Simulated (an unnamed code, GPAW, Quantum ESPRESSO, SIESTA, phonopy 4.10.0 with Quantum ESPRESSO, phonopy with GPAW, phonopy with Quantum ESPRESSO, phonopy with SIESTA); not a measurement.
## NaI (Fm-3m): modes at Γ in several programs

Aim: the zone-centre modes of NaI (Fm-3m) from the forces on displaced atoms, in more than one program.

Calculated with Quantum ESPRESSO 7.5; DFT LDA, plane waves, GBRV ultrasoft pseudopotentials (first level).

### 1. Set-up

Symmetry: Fm-3m, No. 225, cubic system. The conventional cell has a = 6.473 Å, b = 6.473 Å, c = 6.473 Å, α = 90.00°, β = 90.00°, γ = 90.00°. Nearest to Na lie 6 I at 3.24 Å. I has 6 Na at 3.24 Å nearest. Farther neighbours and most contacts between anions are not listed.

As a file:

```cif
data_structure
_symmetry_space_group_name_H-M 'P 1'
_symmetry_Int_Tables_number 1
_cell_length_a 4.5770
_cell_length_b 4.5770
_cell_length_c 4.5770
_cell_angle_alpha 60.000
_cell_angle_beta 60.000
_cell_angle_gamma 60.000
_cell_volume 67.80
loop_
_atom_site_label
_atom_site_type_symbol
_atom_site_fract_x
_atom_site_fract_y
_atom_site_fract_z
_atom_site_occupancy
Na1 Na 0.00000 0.00000 0.00000 1
I2 I 0.50000 0.50000 0.50000 1
```

### 2. A probe with smearing

A cheap run with smearing and empty bands tells whether the crystal has a gap, which sets the smearing width and the k meshes later on.

This step: DFT LDA, scalar-relativistic, plane waves, PAW; PAW set soft_1 (unnamed code).

input.yaml

```yaml
crystal:
  lattice:
    - [0.0, 3.2364, 3.2364]
    - [3.2364, 0.0, 3.2364]
    - [3.2364, 3.2364, 0.0]
  atoms:
    - { symbol: Na, position: [0.0, 0.0, 0.0] }
    - { symbol: I, position: [0.5, 0.5, 0.5] }
kpoints:
  mp_grid: { grid: [6, 6, 6] }
hamiltonian:
  xc: lda
  pseudopotentials: { kind: paw, paw: { folder: soft_1 }, xc_functional: pbe }
scf:
  occupations: { method: gaussian, width: 0.1 }
output:
  forces: true
  stress: true
  eigenvalues: true
```

Launch:

```sh
$ dft run input.yaml --threads 4 --pin off --max-ram 9216MiB --backend cpu --events-out ev --progress --plain --runs-dir out
```

Numbers of over 12 decimals in the logs are rounded to 6 here.

What it wrote:

```text
Engine: dft, x86_64-unknown-linux-gnu
Pseudopotentials: kind: paw
Pseudopotential: Na, paw, valence charge 9, recommended cutoff 420 eV (normal), soft_1/Na.paw
Pseudopotential: I, paw, valence charge 17, recommended cutoff 420 eV (normal), soft_1/I.paw
Functional definition: SPW92
  exchange = slater_x
  correlation = pw_c
Crystal: 2 atoms, lattice volume = 67.798 Å³
Basis set: ecut = 420 eV, 1363 PW (Γ)
Bands: 17, of which v1, the nominal top of the filled ones, is band 13 counted from 1 (12 counted from 0)
Symmetry: 48 space group operations
Space group: Fm-3m (ITA 225), of the structure as read, at distance tolerance 4.1e-5 Å
k-points: 16 of 216
Non-local potential: Na, projectors of the file, l = 0: 3, l = 1: 2, l = 2: 1
Non-local potential: I, projectors of the file, l = 0: 2, l = 1: 2, l = 2: 2, l = 3: 1
PAW form: soft (Blöchl's): semilocal exchange-correlation on the pseudo side does not see the compensation charge
[...]
E_ewald      = -2257.850118
  E_core_change = 0.922081  (= ΣΔE_core)
  E_smearing   = -0.000000  (= −TS)
  E_closure    = -0.000000  (closes the sum)
  Σ components = -8825.055883   (vs F -8825.055883, Δ=0.00e0)
--- Forces (eV/Å), atoms counted from 1 ---
  atom   1  Na    -0.00000000     0.00000000    -0.00000000
  atom   2  I      0.00000000    -0.00000000     0.00000000
  max |Σ_I F_I| component: 4.33e-29 eV/Å
--- Stress (GPa, compression-positive) ---
       -1.637474      -0.000000       0.000000
        0.000000      -1.637474      -0.000000
       -0.000000      -0.000000      -1.637474
  P = ⅓ Tr σ = -1.6375 GPa (-16.375 kbar)
--- Band table (eV; the first three rows and the last of 16) ---
  k-point 0: bands = [... 9 lower, -8.3327, 2.7914, 2.7914, 2.7914, 6.1245, 10.6300, 10.6300, 10.6300]
  k-point 1: bands = [... 9 lower, -8.2593, 2.0226, 2.7150, 2.7150, 6.9668, 10.1018, 10.8139, 10.8139]
  k-point 2: bands = [... 9 lower, -8.1038, 0.9741, 2.5725, 2.5725, 7.6534, 10.3679, 10.3679, 10.5838]
  k-point 15: bands = [... 9 lower, -7.9386, 1.0794, 1.6578, 1.8770, 7.9476, 9.1448, 11.1895, 11.2252]
[key lines of the parts left out:]
SCF converged after 7 iterations
Free energy (F): -8825.055883 eV
Fermi energy:    4.459588 eV
```

Elapsed: 2.7 s, on 4 threads of Intel Xeon at 2.50GHz (Skylake/Cascade Lake), shared host; peak memory 0.32 GiB.

Worked out from the results:

* pressure: -1.637 GPa
* gap on the k-mesh: 3.333 eV
* volume per atom: 33.90 Å³

A gap of 3.3 eV opens on this mesh, so the crystal is taken as an insulator; the start stands at -1.6 GPa.

### 3. Relaxing the cell, Quantum ESPRESSO LDA

A level has its own equilibrium cell, which is sought here; levels that aren't relaxed below take the first one's cell. Plane waves with GBRV ultrasoft potentials: the basis doesn't move with the atoms and converges with the cutoff.

This step: DFT LDA, plane waves, GBRV ultrasoft pseudopotentials (Quantum ESPRESSO 7.5).

relax.py

```python
import os
import numpy as np
from ase.io import read, write
from ase.calculators.espresso import Espresso, EspressoProfile
from ase.constraints import FixSymmetry
from ase.optimize import BFGS
from ase.filters import FrechetCellFilter

def calculator(label):
    return Espresso(profile=EspressoProfile(command='mpirun -n 4 pw.x -nk 4', pseudo_dir=os.path.abspath('pseudo')), directory=label,
                    pseudopotentials={'Na': 'Na.upf', 'I': 'I.upf'}, kpts=(6, 6, 6),
                    input_data=dict(ecutwfc=61.0, ecutrho=366.0, occupations='smearing', smearing='gaussian', degauss=0.002, conv_thr=1e-10,
                                    mixing_beta=0.7, electron_maxstep=200, tprnfor=True, tstress=True))

atoms = read('POSCAR')
atoms.set_constraint(FixSymmetry(atoms, symprec=1e-3))
atoms.calc = calculator('relax')
opt = BFGS(FrechetCellFilter(atoms), trajectory='relax.traj')
if not opt.run(fmax=0.002, steps=80):
    raise RuntimeError('relaxation not converged')
print('cell', atoms.cell.cellpar().round(4), 'volume per atom', round(atoms.get_volume() / len(atoms), 4))
```

POSCAR

```
Na I 
 1.0000000000000000
     0.0000000000000000    3.2364000000000002    3.2364000000000002
     3.2364000000000002    0.0000000000000000    3.2364000000000002
     3.2364000000000002    3.2364000000000002    0.0000000000000000
 Na  I  
   1   1
Direct
  0.0000000000000000  0.0000000000000000 -0.0000000000000000
  0.5000000000000000  0.5000000000000000  0.4999999999999999
```

Launch:

```sh
$ python relax.py
```

What it wrote:

```text
[clock times left out]
Step          Energy          fmax
BFGS:    0    -2177.019951        0.343304
BFGS:    1    -2177.024814        0.321014
BFGS:    2    -2177.053593        0.061111
BFGS:    3    -2177.054585        0.008056
BFGS:    4    -2177.054590        0.000113
cell [ 4.4294  4.4294  4.4294 60.     60.     60.    ] volume per atom 30.7242
```

Hardware: 4 MPI ranks.

Relaxation path:

| step | energy less that of the first step (eV) | volume (Å³) |
| --- | --- | --- |
| 1 | 0.0000 | 67.80 |
| 2 | -0.0049 | 67.30 |
| 3 | -0.0336 | 60.54 |
| 4 | -0.0346 | 61.57 |
| 5 | -0.0346 | 61.45 |

| conventional cell, symmetrised | before | after | change |
| --- | --- | --- | --- |
| a (Å) | 6.473 | 6.264 | -3.2 % |
| b (Å) | 6.473 | 6.264 | -3.2 % |
| c (Å) | 6.473 | 6.264 | -3.2 % |
| volume (Å³/atom) | 33.90 | 30.72 | -9.4 % |

The relaxed structure:

```xyz
2
Lattice="0.0000 3.1320 3.1320 3.1320 0.0000 3.1320 3.1320 3.1320 0.0000" Properties=species:S:1:pos:R:3 pbc="T T T"
Na    0.0000    0.0000    0.0000
I     3.1320    3.1320    3.1320
```

Worked out from the results:

```yaml
volume_per_atom: 30.72 Å³
```

The cutoff is raised for this step, since the stress converges more slowly than the forces and a low one would shrink the cell.

### 4. Displaced cells, Quantum ESPRESSO LDA (own cell)

At the zone centre all cells move alike, so single atoms of the unit cell are moved, by 0.02 Å along the few directions that symmetry leaves unlike.

forces.py

```python
import os
import numpy as np
from ase.io import read, write
from ase.calculators.espresso import Espresso, EspressoProfile
from glob import glob

def calculator(label):
    return Espresso(profile=EspressoProfile(command='mpirun -n 4 pw.x -nk 4', pseudo_dir=os.path.abspath('pseudo')), directory=label,
                    pseudopotentials={'Na': 'Na.upf', 'I': 'I.upf'}, kpts=(6, 6, 6),
                    input_data=dict(ecutwfc=45.0, ecutrho=270.0, occupations='smearing', smearing='gaussian', degauss=0.002, conv_thr=1e-10,
                                    mixing_beta=0.7, electron_maxstep=200, tprnfor=True, tstress=False))

forces = []
for name in sorted(glob('POSCAR-*')):
    atoms = read(name, format='vasp')
    atoms.calc = calculator(name.replace('POSCAR', 'disp'))
    forces.append(atoms.get_forces())
    print(name, 'energy', round(atoms.get_potential_energy(), 6), 'eV  largest force', round(float(abs(forces[-1]).max()), 5), 'eV/A', flush=True)
np.save('forces.npy', np.array(forces))
```

POSCAR

```
Na I 
 1.0000000000000000
     0.0000000000000000    3.1320380999999986    3.1320380999999982
     3.1320380999999977    0.0000000000000000    3.1320380999999977
     3.1320380999999986    3.1320380999999990    0.0000000000000000
 Na  I  
   1   1
Direct
  0.0000000000000000  0.0000000000000000 -0.0000000000000000
  0.5000000000000001  0.4999999999999999  0.5000000000000000
```

displace.py

```python
import phonopy
from phonopy.interface.calculator import read_crystal_structure, write_supercells_with_displacements

cell, info = read_crystal_structure('POSCAR', interface_mode='vasp')
ph = phonopy.Phonopy(cell, supercell_matrix=[1, 1, 1], primitive_matrix='P')
ph.generate_displacements(distance=0.02)
write_supercells_with_displacements('vasp', ph.supercell, ph.supercells_with_displacements)
ph.save('phonopy_disp.yaml')
print(len(ph.supercells_with_displacements), 'displaced supercells of', len(ph.supercell), 'atoms')
```

Launch:

```sh
$ python displace.py
$ python forces.py
```

What it wrote:

```text
POSCAR-001 energy -2177.052497 eV  largest force 0.01748 eV/A
POSCAR-002 energy -2177.052409 eV  largest force 0.01753 eV/A
```

The largest force component is 0.018 eV/Å. The forces are taken at 45 Ry, well under the cutoff of the relaxation, so they carry a larger basis error.

### 5. From forces to phonons, Quantum ESPRESSO LDA (own cell)

Forces over shifts give the constants, symmetry fills in the rest, and the drift of the forces is removed so that the acoustic modes vanish at Γ.

phonons.py

```python
import numpy as np
import phonopy

ph = phonopy.load('phonopy_disp.yaml', produce_fc=False, is_nac=False)
f = np.load('forces.npy')
ph.forces = f - f.mean(axis=1, keepdims=True)
ph.produce_force_constants()
ph.symmetrize_force_constants()
ph.run_qpoints([[0, 0, 0]])
print('THz', np.round(ph.qpoints.frequencies[0], 3))
ph.set_irreps([0, 0, 0], degeneracy_tolerance=0.05)
ph.show_irreps()
```

Launch:

```sh
$ python phonons.py
```

What it wrote:

```text
THz [-0.     0.     0.     3.942  3.942  3.942]

-------------------------------
  Irreducible representations
-------------------------------
q-point: [0. 0. 0.]
Point group: m-3m
Point group at q-point: m-3m

Original rotation matrices:

     1         2         3         4         5         6
 --------  --------  --------  --------  --------  --------
  1  0  0  -1  0  0   1  1  1  -1 -1 -1   0  1  0   0 -1  0
  0  1  0   0 -1  0   0  0 -1   0  0  1   1  0  0  -1  0  0
  0  0  1   0  0 -1  -1  0  0   1  0  0  -1 -1 -1   1  1  1

     7         8         9        10        11        12
 --------  --------  --------  --------  --------  --------
  0  0 -1   0  0  1  -1 -1 -1   1  1  1   0 -1  0   0  1  0
  1  1  1  -1 -1 -1   0  0  1   0  0 -1  -1  0  0   1  0  0
  0 -1  0   0  1  0   0  1  0   0 -1  0   0  0 -1   0  0  1

    13        14        15        16        17        18
 --------  --------  --------  --------  --------  --------
  0  0  1   0  0 -1  -1  0  0   1  0  0   0  0  1   0  0 -1
 -1 -1 -1   1  1  1   0 -1  0   0  1  0   1  0  0  -1  0  0
  1  0  0  -1  0  0   1  1  1  -1 -1 -1   0  1  0   0 -1  0

    19        20        21        22        23        24
 --------  --------  --------  --------  --------  --------
 -1  0  0   1  0  0  -1 -1 -1   1  1  1   0 -1  0   0  1  0
  1  1  1  -1 -1 -1   0  1  0   0 -1  0   0  0 -1   0  0  1
  0  0 -1   0  0  1   1  0  0  -1  0  0   1  1  1  -1 -1 -1

    25        26        27        28        29        30
 --------  --------  --------  --------  --------  --------
  0  1  0   0 -1  0   0  0 -1   0  0  1   1  0  0  -1  0  0
 -1 -1 -1   1  1  1   0 -1  0   0  1  0   0  0  1   0  0 -1
  0  0  1   0  0 -1  -1  0  0   1  0  0  -1 -1 -1   1  1  1

    31        32        33        34        35        36
 --------  --------  --------  --------  --------  --------
  1  1  1  -1 -1 -1   0  1  0   0 -1  0   0  0 -1   0  0  1
[...]
37        38        39        40        41        42
 --------  --------  --------  --------  --------  --------
[...]
43        44        45        46        47        48
 --------  --------  --------  --------  --------  --------
[...]
Transformation matrix:

 0.000  0.500  0.500
 0.500  0.000  0.500
 0.500  0.500  0.000

Rotation matrices after transformation matrix:

     E         i        C4        S4       C4^2       sgh
 --------  --------  --------  --------  --------  --------
[...]
C4        S4       C4^2       sgh       C2        sgd
 --------  --------  --------  --------  --------  --------
[...]
C4^2       sgh       C2        sgd       C3        S6
 --------  --------  --------  --------  --------  --------
[...]
C2        sgd       C3        S6        C4        S4
 --------  --------  --------  --------  --------  --------
[...]
C3        S6        C2        sgd       C3        S6
 --------  --------  --------  --------  --------  --------
[...]
C4        S4        C3        S6        C4        S4
 --------  --------  --------  --------  --------  --------
[...]
0  1  0   0 -1  0   0  0  1   0  0 -1   0  0  1   0  0 -1
  1  0  0  -1  0  0   1  0  0  -1  0  0   0 -1  0   0  1  0

    C3        S6        C2        sgd       C3        S6
 --------  --------  --------  --------  --------  --------
  0 -1  0   0  1  0  -1  0  0   1  0  0   0 -1  0   0  1  0
  0  0  1   0  0 -1   0  0  1   0  0 -1   0  0 -1   0  0  1
 -1  0  0   1  0  0   0  1  0   0 -1  0   1  0  0  -1  0  0

    C2        sgd       C3        S6        C4        S4
 --------  --------  --------  --------  --------  --------
 -1  0  0   1  0  0   0  1  0   0 -1  0   1  0  0  -1  0  0
  0  0 -1   0  0  1   0  0 -1   0  0  1   0  0 -1   0  0  1
  0 -1  0   0  1  0  -1  0  0   1  0  0   0  1  0   0 -1  0

Character table:

  1 (  -0.000): T1u
    ( 3,   0.0) ( 3, 180.0) ( 1,   0.0) ( 1, 180.0) ( 1, 180.0) ( 1,   0.0)
    ( 1,   0.0) ( 1, 180.0) ( 1, 180.0) ( 1,   0.0) ( 1, 180.0) ( 1,   0.0)
    ( 1, 180.0) ( 1,   0.0) ( 1, 180.0) ( 1,   0.0) ( 0,   0.0) ( 0,   0.0)
    ( 1, 180.0) ( 1,   0.0) ( 0,   0.0) ( 0,   0.0) ( 1,   0.0) ( 1, 180.0)
    ( 0,   0.0) ( 0,   0.0) ( 1, 180.0) ( 1,   0.0) ( 0,   0.0) ( 0,   0.0)
    ( 1,   0.0) ( 1, 180.0) ( 0,   0.0) ( 0,   0.0) ( 1,   0.0) ( 1, 180.0)
    ( 0,   0.0) ( 0,   0.0) ( 1, 180.0) ( 1,   0.0) ( 0,   0.0) ( 0,   0.0)
    ( 1, 180.0) ( 1,   0.0) ( 0,   0.0) ( 0,   0.0) ( 1,   0.0) ( 1, 180.0)

  4 (   3.942): T1u
    ( 3,   0.0) ( 3, 180.0) ( 1,   0.0) ( 1, 180.0) ( 1, 180.0) ( 1,   0.0)
    ( 1,   0.0) ( 1, 180.0) ( 1, 180.0) ( 1,   0.0) ( 1, 180.0) ( 1,   0.0)
    ( 1, 180.0) ( 1,   0.0) ( 1, 180.0) ( 1,   0.0) ( 0,   0.0) ( 0,   0.0)
    ( 1, 180.0) ( 1,   0.0) ( 0,   0.0) ( 0,   0.0) ( 1,   0.0) ( 1, 180.0)
    ( 0,   0.0) ( 0,   0.0) ( 1, 180.0) ( 1,   0.0) ( 0,   0.0) ( 0,   0.0)
    ( 1,   0.0) ( 1, 180.0) ( 0,   0.0) ( 0,   0.0) ( 1,   0.0) ( 1, 180.0)
    ( 0,   0.0) ( 0,   0.0) ( 1, 180.0) ( 1,   0.0) ( 0,   0.0) ( 0,   0.0)
    ( 1, 180.0) ( 1,   0.0) ( 0,   0.0) ( 0,   0.0) ( 1,   0.0) ( 1, 180.0)
```

Numbers from this step:

```
highest optical zone-centre mode (no LO-TO term) : 131.5 cm⁻¹
lowest optical zone-centre mode                  : 131.5 cm⁻¹
```

No LO-TO term; unit eigenvectors of the mass-weighted matrix. The modes at Γ (shares of kinetic energy by element, %):

| mode | frequency (cm⁻¹) | symmetry | Na % | I % |
| --- | --- | --- | --- | --- |
| 1 | 0.0 | T1u | 15 | 85 |
| 2 | 0.0 | T1u | 15 | 85 |
| 3 | 0.0 | T1u | 15 | 85 |
| 4 | 131.5 | T1u | 85 | 15 |
| 5 | 131.5 | T1u | 85 | 15 |
| 6 | 131.5 | T1u | 85 | 15 |

Displacements in mode 6 (131.5 cm⁻¹), the largest set to 1:
```
Na1  0.00  0.05  1.00
I2   0.00 -0.01 -0.18
```

The lowest optical mode at Γ lies at 132 cm⁻¹.

### 6. The level's own cell, GPAW LDA

A level has its own equilibrium cell, which is sought here; levels that aren't relaxed below take the first one's cell. Plane waves don't move with the atoms and converge with the cutoff; the PAW setups add fixed atomic parts.

This step: DFT LDA, scalar-relativistic, plane waves, GPAW PAW setups (GPAW 26.7.0).

relax.py

```python
import os
import numpy as np
from ase.io import read, write
from gpaw import GPAW, PW, FermiDirac
from ase.constraints import FixSymmetry
from ase.optimize import BFGS
from ase.filters import FrechetCellFilter

def calculator(label):
    return GPAW(mode=PW(850), xc='LDA', kpts={'size': (6, 6, 6), 'gamma': True}, occupations=FermiDirac(0.01),
                convergence={'forces': 1e-4, 'density': 1e-7}, maxiter=200, txt=label + '.txt')

atoms = read('POSCAR')
atoms.set_constraint(FixSymmetry(atoms, symprec=1e-3))
atoms.calc = calculator('relax')
opt = BFGS(FrechetCellFilter(atoms), trajectory='relax.traj')
if not opt.run(fmax=0.002, steps=80):
    raise RuntimeError('relaxation not converged')
print('cell', atoms.cell.cellpar().round(4), 'volume per atom', round(atoms.get_volume() / len(atoms), 4))
```

POSCAR is that of step 4.

Launch:

```sh
$ mpirun -n 4 gpaw python relax.py
```

What it wrote:

```text
[clock times left out]
Step          Energy          fmax
BFGS:    0       -6.029677        0.005082
BFGS:    1       -6.029678        0.004646
BFGS:    2       -6.029683        0.000013
cell [ 4.4312  4.4312  4.4312 60.     60.     60.    ] volume per atom 30.7632
cell [ 4.4312  4.4312  4.4312 60.     60.     60.    ] volume per atom 30.7632
cell [ 4.4312  4.4312  4.4312 60.     60.     60.    ] volume per atom 30.7632
cell [ 4.4312  4.4312  4.4312 60.     60.     60.    ] volume per atom 30.7632
```

Little changed from the start: no atom moved by 0.005 Å and no cell edge by 0.1 %.

Numbers from this step:

| Item | Value |
| --- | --- |
| volume per atom | 30.76 Å³ |

Its volume is 0.1 % above that of the first level. The cutoff is raised for this step, since the stress converges more slowly than the forces and a low one would shrink the cell.

### 7. Forces on displaced atoms, GPAW LDA (own cell)

forces.py

```python
import os
import numpy as np
from ase.io import read, write
from gpaw import GPAW, PW, FermiDirac
from glob import glob
from ase.parallel import parprint, world

def calculator(label):
    return GPAW(mode=PW(650), xc='LDA', kpts={'size': (6, 6, 6), 'gamma': True}, occupations=FermiDirac(0.01),
                convergence={'forces': 1e-4, 'density': 1e-7}, maxiter=200, txt=label + '.txt')

forces = []
for name in sorted(glob('POSCAR-*')):
    atoms = read(name, format='vasp')
    atoms.calc = calculator(name.replace('POSCAR', 'disp'))
    forces.append(atoms.get_forces())
    parprint(name, 'energy', round(atoms.get_potential_energy(), 6), 'eV  largest force', round(float(abs(forces[-1]).max()), 5), 'eV/A', flush=True)
if world.rank == 0:
    np.save('forces.npy', np.array(forces))
```

POSCAR

```
Na I 
 1.0000000000000000
     0.0000000000000000    3.1333622000000050    3.1333622000000001
     3.1333622000000019    0.0000000000000000    3.1333622000000005
     3.1333622000000019    3.1333622000000059    0.0000000000000000
 Na  I  
   1   1
Direct
  0.0000000000000000  0.0000000000000000 -0.0000000000000000
  0.5000000000000001  0.5000000000000001  0.4999999999999999
```

displace.py is that of step 4.

Launch:

```sh
$ python displace.py
$ mpirun -n 4 gpaw python forces.py
```

What it wrote:

```text
POSCAR-001 energy -6.029183 eV  largest force 0.01723 eV/A
POSCAR-002 energy -6.029183 eV  largest force 0.01723 eV/A
```

Hardware: 4 MPI ranks.

Numbers from this step:

| Quantity | Value |
| --- | --- |
| net force left over, by displaced cell | 0, 0 eV/Å |

The largest force component is 0.017 eV/Å. The forces are taken at 650 eV, well under the cutoff of the relaxation, so they carry a larger basis error.

(Continued in part 2 of 2.)

[Host names and launcher messages were left out of these logs when they were recorded.]

[Logs are printed without paths, hosts, clocks, repeated set-up lines and the standing remarks that a program may print on its own settings, such as how far it seeks lower states.]

[Hosts, paths, dates, database ids (printed as entryN), source tags and the programs' standing remarks are cut or masked in the printed files.]
